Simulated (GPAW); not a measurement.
Entries from a set of simulations; values are calculated unless marked as measured.

```
! title: How the form of the self-energy moves the gap of CuI (P4/nmm)
! method: DFT, LDA, plane waves, PAW (and 3 further levels or steps)
! program: GPAW 26.7.0
! settings of one run: cutoff 600 eV, GPAW PAW setups 1.2.1 data release, 4×4×2 k-mesh, nbands 258
! cost: 6 runs, 6.3 min in all on 4 MPI ranks of Arm Neoverse V2, shared host (the runs of this entry)
! notes: The cell and positions are those that the Materials Project relaxed with its own functionals (PBE, PBE+U or r2SCAN), kept fixed. This is not the form that CuI usually takes at ambient conditions. Limits: no spin polarisation; no spin-orbit coupling. Bands and cutoff are finite, so the gap is not at the basis limit. The miss can reach some tenths of an eV and take either sign; the mesh is an error of its own. The program warns of a poor linear fit in the extrapolation of some level, so the extrapolated values are rough. The 4×4×2 mesh is coarse for this cell, which bears on the long-range parts of exchange and screening.
! G0W0, Godby-Needs plasmon pole: 2.867 eV
! one-shot HSE06: 3.240 eV
! G0W0, extrapolated in the cutoff: 2.432 eV
! one-shot Hartree-Fock: 11.002 eV
! G0W0, full frequency, Hilbert transform: 2.888 eV
! known limits: not at the basis limit; no spin polarisation; d shell near the gap, gap tends to lie low; no spin-orbit coupling; coarse k mesh
CELL_PARAMETERS angstrom
4.09020 0.00000 0.00000
0.00000 4.09020 0.00000
0.00000 0.00000 6.55146
ATOMIC_POSITIONS crystal
Cu 0.50000 0.50000 0.00000
Cu 0.00000 0.00000 0.00000
I 0.50000 0.00000 0.25697
I 0.00000 0.50000 0.74303
```

[Paths, hosts, dates, memory and timing lines, banners, echoed tables and standing remarks are left out of the program output.]

[Logs are printed without paths, hosts, clocks, repeated set-up lines and the standing remarks that a program may print on its own settings, such as how far it seeks lower states.]

[Runs of the session that timed out or met a known fault of the program may be left out.]

[Hosts, paths, dates, database ids (printed as entryN), source tags and the programs' standing remarks are cut or masked in the printed files.]
